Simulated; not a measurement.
**SiC (P6_3mc): V_C (site 1), q = −1**

One charge state (−1) of a vacancy in SiC (P6_3mc), run in a cell of 108 host atoms with 1 C taken out.

Main program and level: unnamed code; plane-wave PAW DFT, r2SCAN; relaxation and single points of a defect supercell at fixed charge in a uniform background.

### Step 1. The structure

The cell holds 107 atoms: 54 Si and 53 C. Its edges and angles: a = 8.959 Å, b = 8.959 Å, c = 14.655 Å, α = 90.0°, β = 90.0°, γ = 120.0°. It derives from SiC (space group P6_3mc). Nearest the centre at fractional (0.556, 0.444, 0.542): Si88 at 1.83 Å, Si53 at 1.83 Å, Si100 at 1.83 Å, Si51 at 1.83 Å, C47 at 2.99 Å, C94 at 2.99 Å, C11 at 2.99 Å, C106 at 2.99 Å. The cell carries charge −1.

The host's dielectric constants go in as inputs: (7.09, 7.09, 7.35) for the electrons alone, (10.43, 10.43, 10.95) with the ions, computed on the host (DFPT, PBEsol, on the r2SCAN cell), and a cell off the functional's own equilibrium shifts the ionic part.

The relaxed host is scaled by −3.0 % along all axes; the dielectric constants are those of the unstrained host.

The cell's shortest repeat is 9.0 Å.

The total moment is held at 1 μB.

### Step 2. Relaxation, r2SCAN

Each atom starts 0.05 Å or so off its site in a random direction: a symmetric start keeps its symmetry, and would miss off-centre moves and Jahn–Teller distortions. Forces are taken at one point at (¼, ¼, ¼). The cell holds 1 electron more than the neutral one, with a uniform background that keeps it neutral on the whole. The electron count is odd, so at least one spin is unpaired; this run locks the moment at 1 μB.

File qm1_M1.relax/input.yaml:

```yaml
crystal:
  lattice:
    - [2.98630503, 0.0, 0.0]
    - [-1.49315251, 2.58621602, 0.0]
    - [0.0, 0.0, 14.65462847]
  atoms:
    - { symbol: Si, position: [0.33333333, 0.66666667, 0.8329854] }
    - { symbol: Si, position: [0.66666667, 0.33333333, 0.3329854] }
    - { symbol: Si, position: [0.66666667, 0.33333333, 0.66650102] }
    - { symbol: Si, position: [0.33333333, 0.66666667, 0.16650102] }
    - { symbol: Si, position: [0.0, 0.0, 0.49972248] }
    - { symbol: Si, position: [0.0, 0.0, 0.99972248] }
    - { symbol: C, position: [0.0, 0.0, 0.87436694] }
    - { symbol: C, position: [0.0, 0.0, 0.37436694] }
    - { symbol: C, position: [0.33333333, 0.66666667, 0.70799668] }
    - { symbol: C, position: [0.66666667, 0.33333333, 0.20799668] }
    - { symbol: C, position: [0.66666667, 0.33333333, 0.54152848] }
    - { symbol: C, position: [0.33333333, 0.66666667, 0.04152848] }
  supercell: [3, 3, 1]
  defects: [{ vacancy: 58 }]
total_charge: -1
basis:
  ecutwfc: 500
  xc_grid: 2
hamiltonian:
  xc: r2scan
  pseudopotentials: { kind: paw, paw: { folder: soft_1 } }
kpoints:
  mp_grid: { grid: [1, 1, 1], shift: [0.25, 0.25, 0.25] }
magnetization:
  spin_polarized: true
  initial_magnetization: 1
  spin_locking: { lock_magnetization: hard }
scf:
  occupations: { method: fixed }
  max_iter: 100
output:
  forces: true
  charged_corrections:
    epsilon: [7.09, 7.09, 7.35]
    static_epsilon: [10.43, 10.43, 10.95]
relax:
  f_tol: 0.02
  max_steps: 80
  random_displacement: { amplitude: 0.05, seed: 5887 }
checkpoint:
  write: "../qm1_M1.relax.run"
  compress: false
  write_wavefunctions: true
  write_every: 100000
```

On the command line:

```
> dft run input.yaml --threads 8 --pin off --max-ram 15073MiB --backend cpu --events-out ev --progress --plain --runs-dir out
```

Numbers of over 12 decimals in the logs are rounded to 6 here.

The program printed:

```text
[... repeated set-up lines and file paths are left out, and long positions are rounded to six places ...]
Warning: This run holds its total moment fixed (magnetization.spin_locking.lock_magnetization: hard) and mixes its density by anderson or broyden (scf.mixing.algorithm, typed or taken by auto). [...]
Engine: dft, aarch64-unknown-linux-gnu
Pseudopotentials: kind: paw
Pseudopotential: Si, paw, valence charge 4, recommended cutoff 500 eV (meta_gga), soft_1/Si.paw
Pseudopotential: C, paw, valence charge 4, recommended cutoff 500 eV (meta_gga), soft_1/C.paw
Functional definition: r2SCAN
  parameter k0 = 0.174
  parameter k1 = 0.065
  parameter a1 = 4.9479
  exchange = r2scan_x(k0 = k0, k1 = k1, a1 = a1)
  correlation = r2scan_c
Crystal: 107 atoms, lattice volume = 1018.630 Å³
Basis set: ecut = 500 eV, 25889 PW (Γ), exchange–correlation on 144×144×216 points (8 copies of the dense FFT grid, shifted against one another)
Bands: 322, of which v1, the nominal top of the filled ones, is band 215 counted from 1 (214 counted from 0)
Symmetry: 1 space group operations
k-points: 1
Non-local potential: Si, projectors of the file, l = 0: 2, l = 1: 2, l = 2: 1
Non-local potential: C, projectors of the file, l = 0: 2, l = 1: 2, l = 2: 1
PAW form: soft (Blöchl's): semilocal exchange-correlation on the pseudo side does not see the compensation charge
PAW frozen core: Si, regenerated for the run's functional (the file was generated under x = pbe(κ = 0.804, μ = 0.219515), c = pbe(β = 0.066725))
PAW frozen core: C, regenerated for the run's functional (the file was generated under x = pbe(κ = 0.804, μ = 0.219515), c = pbe(β = 0.066725))
PAW one-centre angular grid: Si, 302 points (default); XC on 160 Gauss nodes
PAW one-centre angular grid: C, 302 points (default); XC on 219 of its mesh's 2255 points in the sphere
Initial density: superposition of atomic densities (chi_scale 0.1, normalization cell)
Starting moments: Σ|m| = 1 μB on 107 of 107 sites
Initial wavefunctions: pseudopotential atomic-orbital guess
Functional: x = r2scan, c = r2scan; τ floored in thin density (d = 2e-4 eV/Å³)
SCF iter   1: F=—  HF=-47935.782671 eV  |F-HF|=—  |Δ(HF+E_count)|=         —  Δρ=8.00e-2 (↑7.95e-2 ↓8.00e-2)  dr2=3.07e2  dr2_τ=8.86e0  dr2_m=3.03e-2  M=1.000 μB ∫|m|=1.002 μB  β_m=1.20  ethr=3.10e-3  ⟨swp⟩=5.0  Hψ=2208  notcnv=0  defer=206
preconditioner: auto → Resta (q_TF=auto, 2.362 Å⁻¹)  ε∞=3.8  [insulator: Δε(μ)=0.092 eV  Ē_g=14.527 eV  n_scr=244 (ndim 8)  ℏωp=24.1 eV  f_vac=0.000  ε∞_Penn≈3.8]
spin=Collinear: Resta preconditioning applied to the charge; magnetization (m = ρ↑ − ρ↓) channel mixes plain (no charge-response kernel on spin).
SCF iter   2: F=—  HF=-47875.415016 eV  |F-HF|=—  |Δ(HF+E_count)|=    6.04e1  Δρ=4.68e-2 (↑4.68e-2 ↓4.68e-2)  dr2=1.03e2  dr2_τ=4.33e-1  dr2_m=4.06e-3  M=1.000 μB ∫|m|=1.146 μB  β_m=1.20  ethr=3.10e-3  ⟨swp⟩=3.0  Hψ=1109  notcnv=0  defer=208  κ⁻¹=1.0e0(r=1)
SCF iter   3: F=—  HF=-47854.438201 eV  |F-HF|=—  |Δ(HF+E_count)|=    2.10e1  Δρ=1.67e-2 (↑1.66e-2 ↓1.67e-2)  dr2=7.96e0  dr2_τ=3.81e-2  dr2_m=1.04e-3  M=1.000 μB ∫|m|=1.350 μB  β_m=1.20  ethr=3.10e-3  ⟨swp⟩=3.0  Hψ=1107  notcnv=0  defer=208  κ⁻¹=6.6e-2(r=2)
SCF iter   4: F=—  HF=-47855.221337 eV  |F-HF|=—  |Δ(HF+E_count)|=   7.83e-1  Δρ=1.08e-2 (↑1.08e-2 ↓1.08e-2)  dr2=2.66e0  dr2_τ=1.58e-2  dr2_m=5.65e-4  M=1.000 μB ∫|m|=1.408 μB  β_m=1.20  ethr=1.86e-3  ⟨swp⟩=3.0  Hψ=1011  notcnv=0  defer=211  κ⁻¹=3.0e-3(r=3)
SCF iter   5: F=—  HF=-47855.766714 eV  |F-HF|=—  |Δ(HF+E_count)|=   5.45e-1  Δρ=1.46e-3 (↑1.45e-3 ↓1.46e-3)  dr2=6.94e-2  dr2_τ=1.06e-3  dr2_m=2.40e-3  M=1.000 μB ∫|m|=1.742 μB  β_m=1.20  ethr=6.19e-4  ⟨swp⟩=4.0  Hψ=879  notcnv=0  defer=209  κ⁻¹=6.8e-5(r=4)
SCF iter   6: F=—  HF=-47855.792296 eV  |F-HF|=—  |Δ(HF+E_count)|=   2.56e-2  Δρ=1.04e-3 (↑1.04e-3 ↓9.51e-4)  dr2=3.72e-2  dr2_τ=1.34e-4  dr2_m=1.96e-3  M=1.000 μB ∫|m|=1.945 μB  β_m=1.20  ethr=1.62e-5  ⟨swp⟩=4.0  Hψ=978  notcnv=0  defer=211  κ⁻¹=5.2e-5(r=5)
SCF iter   7: F=—  HF=-47855.809886 eV  |F-HF|=—  |Δ(HF+E_count)|=   1.76e-2  Δρ=9.52e-4 (↑9.52e-4 ↓7.39e-4)  dr2=3.09e-2  dr2_τ=6.95e-5  dr2_m=1.11e-3  M=1.000 μB ∫|m|=2.042 μB  β_m=1.20  ethr=8.67e-6  ⟨swp⟩=4.0  Hψ=870  notcnv=0  defer=211  κ⁻¹=8.7e-6(r=6)
SCF iter   8: F=—  HF=-47855.825058 eV  |F-HF|=—  |Δ(HF+E_count)|=   1.52e-2  Δρ=6.36e-4 (↑6.36e-4 ↓4.05e-4)  dr2=1.32e-2  dr2_τ=2.14e-5  dr2_m=3.32e-4  M=1.000 μB ∫|m|=2.135 μB  β_m=1.20  ethr=7.19e-6  ⟨swp⟩=4.0  Hψ=1004  notcnv=0  defer=211  κ⁻¹=2.5e-6(r=7)
SCF iter   9: F=—  HF=-47855.832225 eV  |F-HF|=—  |Δ(HF+E_count)|=   7.17e-3  Δρ=3.35e-4 (↑3.35e-4 ↓2.71e-4)  dr2=4.49e-3  dr2_τ=5.92e-6  dr2_m=1.20e-4  M=1.000 μB ∫|m|=2.145 μB  β_m=1.20  ethr=3.07e-6  ⟨swp⟩=4.0  Hψ=903  notcnv=0  defer=211  κ⁻¹=6.9e-7(r=8)
SCF iter  10: F=—  HF=-47855.833409 eV  |F-HF|=—  |Δ(HF+E_count)|=   1.18e-3  Δρ=2.86e-4 (↑2.86e-4 ↓1.24e-4)  dr2=2.10e-3  dr2_τ=3.40e-6  dr2_m=1.28e-4  M=1.000 μB ∫|m|=2.120 μB  β_m=1.20  ethr=1.05e-6  ⟨swp⟩=3.5  Hψ=1107  notcnv=0  defer=211  κ⁻¹=2.2e-6(r=8)
SCF iter  11: F=—  HF=-47855.834322 eV  |F-HF|=—  |Δ(HF+E_count)|=   9.13e-4  Δρ=1.30e-4 (↑1.05e-4 ↓1.30e-4)  dr2=9.43e-4  dr2_τ=2.14e-6  dr2_m=1.32e-5  M=1.000 μB ∫|m|=2.165 μB  β_m=1.20  ethr=4.90e-7  ⟨swp⟩=4.0  Hψ=1192  notcnv=0  defer=211  κ⁻¹=3.1e-5(r=8)
SCF iter  12: F=—  HF=-47855.834237 eV  |F-HF|=—  |Δ(HF+E_count)|=   8.45e-5  Δρ=9.95e-5 (↑7.37e-5 ↓9.95e-5)  dr2=2.98e-4  dr2_τ=5.82e-7  dr2_m=1.18e-5  M=1.000 μB ∫|m|=2.164 μB  β_m=1.20  ethr=2.20e-7  ⟨swp⟩=2.5  Hψ=654  notcnv=0  defer=211  κ⁻¹=2.7e-5(r=8)
SCF iter  13: F=—  HF=-47855.834574 eV  |F-HF|=—  |Δ(HF+E_count)|=   3.37e-4  Δρ=5.22e-5 (↑5.22e-5 ↓3.21e-5)  dr2=1.48e-4  dr2_τ=3.41e-7  dr2_m=3.31e-6  M=1.000 μB ∫|m|=2.152 μB  β_m=1.20  ethr=6.95e-8  ⟨swp⟩=4.0  Hψ=1156  notcnv=0  defer=211  κ⁻¹=2.7e-4(r=8)
SCF iter  14: F=—  HF=-47855.834581 eV  |F-HF|=—  |Δ(HF+E_count)|=   7.11e-6  Δρ=2.36e-5 (↑2.36e-5 ↓1.64e-5)  dr2=1.69e-5  dr2_τ=4.86e-8  dr2_m=1.21e-6  M=1.000 μB ∫|m|=2.154 μB  β_m=1.20  ethr=3.45e-8  ⟨swp⟩=3.0  Hψ=761  notcnv=0  defer=211  κ⁻¹=3.7e-4(r=8)
SCF iter  15: F=—  HF=-47855.834595 eV  |F-HF|=—  |Δ(HF+E_count)|=   1.39e-5  Δρ=1.10e-5 (↑1.09e-5 ↓1.10e-5)  dr2=3.91e-6  dr2_τ=1.35e-8  dr2_m=2.71e-7  M=1.000 μB ∫|m|=2.156 μB  β_m=1.20  ethr=2.33e-9  ⟨swp⟩=5.5  Hψ=1853  notcnv=0  κ⁻¹=1.4e-4(r=8)
SCF iter  16: F=—  HF=-47855.834602 eV  |F-HF|=—  |Δ(HF+E_count)|=   6.93e-6  Δρ=6.89e-6 (↑6.89e-6 ↓5.21e-6)  dr2=1.19e-6  dr2_τ=4.00e-9  dr2_m=1.11e-7  M=1.000 μB ∫|m|=2.156 μB  β_m=1.20  ethr=9.11e-10  ⟨swp⟩=5.0  Hψ=1827  notcnv=0  κ⁻¹=4.9e-5(r=8)
[...]
SCF iter   6: F=—  HF=-47860.539724 eV  |F-HF|=—  |Δ(HF+E_count)|=   5.87e-5  Δρ=2.96e-5 (↑2.94e-5 ↓2.96e-5)  dr2=3.17e-5  dr2_τ=8.35e-8  dr2_m=4.71e-7  M=1.000 μB ∫|m|=1.242 μB  β_m=1.20  ethr=3.00e-8  ⟨swp⟩=3.0  Hψ=863  notcnv=0  defer=203  κ⁻¹=5.9e-4(r=5)
SCF iter   7: F=—  HF=-47860.539917 eV  |F-HF|=—  |Δ(HF+E_count)|=   1.92e-4  Δρ=1.37e-5 (↑1.37e-5 ↓1.30e-5)  dr2=5.51e-6  dr2_τ=1.94e-8  dr2_m=1.25e-7  M=1.000 μB ∫|m|=1.240 μB  β_m=1.20  ethr=7.39e-9  ⟨swp⟩=3.0  Hψ=963  notcnv=0  defer=202  κ⁻¹=2.1e-4(r=6)
SCF iter   8: F=—  HF=-47860.539919 eV  |F-HF|=—  |Δ(HF+E_count)|=   1.89e-6  Δρ=5.68e-6 (↑5.33e-6 ↓5.68e-6)  dr2=9.31e-7  dr2_τ=4.03e-9  dr2_m=2.43e-8  M=1.000 μB ∫|m|=1.240 μB  β_m=1.20  ethr=1.28e-9  ⟨swp⟩=3.0  Hψ=862  notcnv=0  defer=202  κ⁻¹=3.8e-5(r=7)
SCF iter   9: F=—  HF=-47860.539919 eV  |F-HF|=—  |Δ(HF+E_count)|=   4.18e-7  Δρ=2.59e-6 (↑2.54e-6 ↓2.59e-6)  dr2=2.03e-7  dr2_τ=8.14e-10  dr2_m=4.38e-9  M=1.000 μB ∫|m|=1.240 μB  β_m=1.20  ethr=2.17e-10  ⟨swp⟩=3.0  Hψ=861  notcnv=0  defer=202  κ⁻¹=8.9e-6(r=8)
SCF iter  10: F=—  HF=-47860.539919 eV  |F-HF|=—  |Δ(HF+E_count)|=   1.26e-7  Δρ=1.18e-6 (↑1.18e-6 ↓1.14e-6)  dr2=3.57e-8  dr2_τ=1.60e-10  dr2_m=1.00e-9  M=1.000 μB ∫|m|=1.240 μB  β_m=1.20  ethr=2.33e-11  ⟨swp⟩=5.0  Hψ=1834  notcnv=0  κ⁻¹=2.3e-6(r=8)
SCF iter  11: F=-47860.539919 eV  HF=-47860.539919 eV  |F-HF|=3.99e-9  |Δ(HF+E_count)|=   3.00e-8  Δρ=5.39e-7 (↑5.39e-7 ↓5.39e-7)  dr2=7.80e-9  dr2_τ=3.31e-11  dr2_m=1.72e-10  M=1.000 μB ∫|m|=1.240 μB  ethr=8.32e-12  ⟨swp⟩=4.0  Hψ=1408  notcnv=0
SCF 11 converged in 11 iterations: F = -47860.539919 eV  dr2 = 7.80e-9
relax step  11: F+E_penalty+E_count = -47860.53991923 eV  Δ(F+E_penalty+E_count) = -4.222e-4 eV  max|allowed force component| = 1.794e-2 eV/Å  Δτ_max = 0.0150 Å  (11 SCF iters, accepted)
NSCF: frozen V_eff on 1 k-points
the band table was solved once a step of the walk had ended and its energy, with any forces and stress, was formed, with the checks that follow a solve (3446 applications of the Hamiltonian). They found nothing against the state; [...]
iter 1 solved again at ethr=1.82e-12 eV; its pass at ethr=3.10e-3 eV (dr2=7.80e-9 eV) is discarded
SCF iter   1: F=—  HF=-47860.539919 eV  |F-HF|=—  |Δ(HF+E_count)|=         —  Δρ=5.40e-7 (↑5.39e-7 ↓5.40e-7)  dr2=7.78e-9  dr2_τ=3.32e-11  dr2_m=1.73e-10  M=1.000 μB ∫|m|=1.240 μB  β_m=1.20  ethr=1.82e-12  ⟨swp⟩=3.0  Hψ=2282  notcnv=0
SCF iter   2: F=-47860.539919 eV  HF=-47860.539919 eV  |F-HF|=2.95e-9  |Δ(HF+E_count)|=   2.42e-9  Δρ=3.99e-7 (↑3.99e-7 ↓3.99e-7)  dr2=4.36e-9  dr2_τ=1.65e-11  dr2_m=1.70e-11  M=1.000 μB ∫|m|=1.240 μB  ethr=1.81e-12  ⟨swp⟩=3.0  Hψ=1083  notcnv=0
SCF 12 converged in 2 iterations: F = -47860.539919 eV  dr2 = 4.36e-9
NSCF: frozen V_eff on 1 k-points
the band table was solved once a step of the walk had ended and its energy, with any forces and stress, was formed, with the checks that follow a solve (2077 applications of the Hamiltonian). They found nothing against the state; [...]
SCF converged after 2 iterations
Stability not checked: this state was not tested for a lower state beside it, because the mixer in use, unlike msr1, does not test its closes by its own steps (another_mixer; see scf.mixing.algorithm and scf.lower_state_search)
Magnetization: 1.0000 μB (215.0000 up, 214.0000 down)
Absolute magnetization: 1.2460 μB (∫|ρ↑−ρ↓|, with the PAW one-centre terms)
Spin contamination: 0.0183 ħ² per cell (⟨S²⟩ above its minimum at these occupations)
Per-site moments (μB) at R_I (Å): [(7.771735021350423e-5, 0.753133), (0.000368278, 0.746389), (-9.2002850046365e-5, 0.750683), [... 104 left out ...]
Free energy (F): -47860.539919 eV
Harris-Foulkes:  -47860.539919 eV  (|F-HF|=2.95e-9)
Internal energy: -47860.539919 eV  (E = F + TS)
E sigma→0 (E₀):  -47860.539919 eV
Fermi energy:    11.986310 (↑ 11.986310, ↓ 11.891497) eV
--- Per-component energies (eV) ---
  E_band       = 1747.425538
  E_kinetic    = 7400.373472
  E_local      = -4817.877697  (includes V_loc(G=0)·N_el)
  E_nonlocal   = 2416.955176
  E_hartree    = 1702.448324
  E_xc         = -5530.529589
  E_vxc        = -6434.996956  (∫ρ·V_xc dr)
  E_paw        = -33394.848284  (= ΣΔE_a)
  E_vpaw       = -519.958974  (= ΣTr[D̂ρ^β])
  E_aug_tail   = 0.000772  (compensation charges beyond the density's cutoff)
  E_vtau       = 298.033094  (kinetic-family band-sum trace: ∫τ·v_τ [+ j·A + Jᵃ·Aᵃ] dr)
  E_ewald      = -15631.621689
  E_core_change = -5.440403  (= ΣΔE_core)
  E_smearing   = -0.000000  (= −TS)
  E_closure    = -0.000000  (closes the sum)
  E_deformation_potential = -19.691281  (in the stress; not in F)
  Σ components = -47860.539919   (vs F -47860.539919, Δ=0.00e0)
--- Forces (eV/Å), atoms counted from 1 ---
  atom   1  Si    -0.00121629    -0.00040750     0.00313108
  atom   2  Si    -0.00136787     0.00201878    -0.00302841
  [... 8 atoms left out ...]
  atom  11  C      0.00003243    -0.00092793    -0.00158972
  [... 11 atoms left out ...]
  atom  23  C      0.00398023     0.00582189    -0.00197494
  [... 23 atoms left out ...]
  atom  47  C      0.00166201     0.00665549    -0.00186352
  [... 3 atoms left out ...]
  atom  51  Si     0.00870712    -0.00636570     0.00123350
  [... 1 atom left out ...]
  atom  53  Si     0.00713668    -0.00500296    -0.00649911
  [... 16 atoms left out ...]
  atom  70  C      0.00000362    -0.00366398    -0.00202674
  [... 17 atoms left out ...]
  atom  88  Si    -0.01792957     0.00405124     0.00151168
  [... 5 atoms left out ...]
  atom  94  C     -0.00656342     0.00321758     0.00198421
  [... 5 atoms left out ...]
  atom 100  Si     0.01213913    -0.00492375    -0.00730689
  [... 5 atoms left out ...]
  atom 106  C      0.00415167    -0.00078738    -0.00461908
  [... 1 atom left out ...]
  max |Σ_I F_I| component: 1.19e-3 eV/Å
--- Charged-cell corrections in eV (Makov–Payne, q = -1.000 e, ε = [10.430, 10.430, 10.950]) ---
  F (periodic)     = -47860.539919  (uncorrected; the corrections below are reported, never added to it)
  E_corr1          = +0.171673  (monopole, q²α_M/2ε̄L, of the cell on which ε is isotropic)
  F Makov-Payne    = -47860.368246  (F + E_corr1; no measured alignment; for a localised charge, not one spread in a band: unchecked)
  no potential alignment in this run, which stands beside a crystal: run the host's input off dft write-host-input, and read the two finished runs by dft place-levels (neither reads a slab, a wire or a sheet, whose cell leaves a vacuum)
--- Band table (eV) ---
  k-point 0 ↑: bands = ["-6.0591", "-5.7004", "-5.5368", "-5.5246", [... 314 left out ...] "19.8977", "19.9392", "19.9783", "19.9960"]
  k-point 0 ↓: bands = ["-6.0543", "-5.6908", "-5.5342", "-5.5176", [... 314 left out ...] "19.9110", "19.9538", "19.9850", "20.0089"]
--- Relaxed structure (11 steps of the walk, 9 accepted, 0 SCFs on fresh bases) ---
  F+E_penalty+E_count = -47860.53991923 eV   max|allowed force component| = 1.794e-2 eV/Å
  atoms:
    - { symbol: Si, position: [0.113033, 0.221674, 0.832094] }
    - { symbol: Si, position: [0.218304, 0.110050, 0.332174] }
    [... 8 atoms left out ...]
    - { symbol: C, position: [0.215894, 0.104439, 0.540906] }
    [... 11 atoms left out ...]
    - { symbol: C, position: [0.227260, 0.440637, 0.539562] }
    [... 23 atoms left out ...]
    - { symbol: C, position: [0.552614, 0.114601, 0.541704] }
    [... 3 atoms left out ...]
    - { symbol: Si, position: [0.570525, 0.448257, 0.659303] }
    [... 1 atom left out ...]
    - { symbol: Si, position: [0.343393, 0.323948, 0.495872] }
    [... 16 atoms left out ...]
    - { symbol: C, position: [0.556946, 0.776954, 0.540717] }
    [... 17 atoms left out ...]
    - { symbol: Si, position: [0.632780, 0.349212, 0.507750] }
    [... 5 atoms left out ...]
    - { symbol: C, position: [0.878641, 0.443825, 0.541551] }
    [... 5 atoms left out ...]
    - { symbol: Si, position: [0.670048, 0.659383, 0.503532] }
    [... 5 atoms left out ...]
    - { symbol: C, position: [0.893466, 0.782938, 0.541967] }
    [... 1 atom left out ...]
```

Wall time 5.7 min (8 threads of Arm Neoverse V2, shared host); peak memory 4.9 GiB; 44 min of CPU time.

The steps of the relaxation:

| step | energy less that of the first step (eV) | largest force component (eV/Å) |
| --- | --- | --- |
| 1 | 0.0000 | 2.8124 |
| 2 | -3.3533 | 1.4589 |
| 3 | -4.4350 | 1.5064 |
| 4 | -4.5101 | 0.7447 |
| 5 | -4.6651 | 0.5108 |
| 6 | -4.6255 | 0.5542 |
| 7 | -4.6964 | 0.1515 |
| 8 | -4.7032 | 0.1243 |
| 9 | -4.7049 | 0.0351 |
| 10 | -4.6941 | 0.1940 |
| 11 | -4.7053 | 0.0179 |

Relaxation steps 6, 10 were tried and not accepted.

The atoms that moved most (Å, from the sites as typed, ahead of the random displacement, the mean shift of all atoms taken out):

| atom | dx | dy | dz | length |
| --- | --- | --- | --- | --- |
| Si88 | -0.374 | 0.122 | 0.120 | 0.411 |
| Si53 | 0.133 | -0.074 | -0.054 | 0.162 |
| Si51 | 0.118 | 0.028 | -0.104 | 0.159 |
| Si100 | 0.064 | -0.058 | 0.058 | 0.104 |
| C91 | -0.076 | 0.032 | 0.058 | 0.101 |
| C94 | -0.088 | -0.006 | 0.002 | 0.089 |
| C57 | 0.062 | -0.018 | -0.054 | 0.084 |
| C56 | -0.052 | -0.014 | -0.052 | 0.075 |

The largest force component ends at 0.0179 eV/Å, within the tolerance of 0.02 eV/Å. The energy fell by 4.71 eV, counted from the randomly displaced start.

Neighbours of the ideal centre at the end:

| atom | distance (Å) |
| --- | --- |
| Si88 | 1.429 |
| Si51 | 1.730 |
| Si100 | 1.759 |
| Si53 | 1.782 |
| C94 | 2.897 |
| C91 | 2.902 |
| C57 | 2.906 |
| C23 | 2.924 |
| C47 | 2.942 |
| C45 | 2.966 |
| C70 | 2.973 |

Among the atoms that came to bonding distance: Si51–Si88 2.55 Å (from 2.99); Si53–Si88 2.49 Å (from 2.99).

(Part 1 of 2 ends here.)

[Logs are printed without paths, hosts, clocks, repeated set-up lines and the standing remarks that a program may print on its own settings, such as how far it seeks lower states.]

[Hosts, paths, dates, database ids (printed as entryN), source tags and the programs' standing remarks are cut or masked in the printed files.]

[A defect's name tells the site on which it was built; relaxed atoms can leave that site.]

[For some hosts the program warned that the k-mesh of the response run may be too coarse for force constants and the static dielectric constant; such warnings are not shown here.]
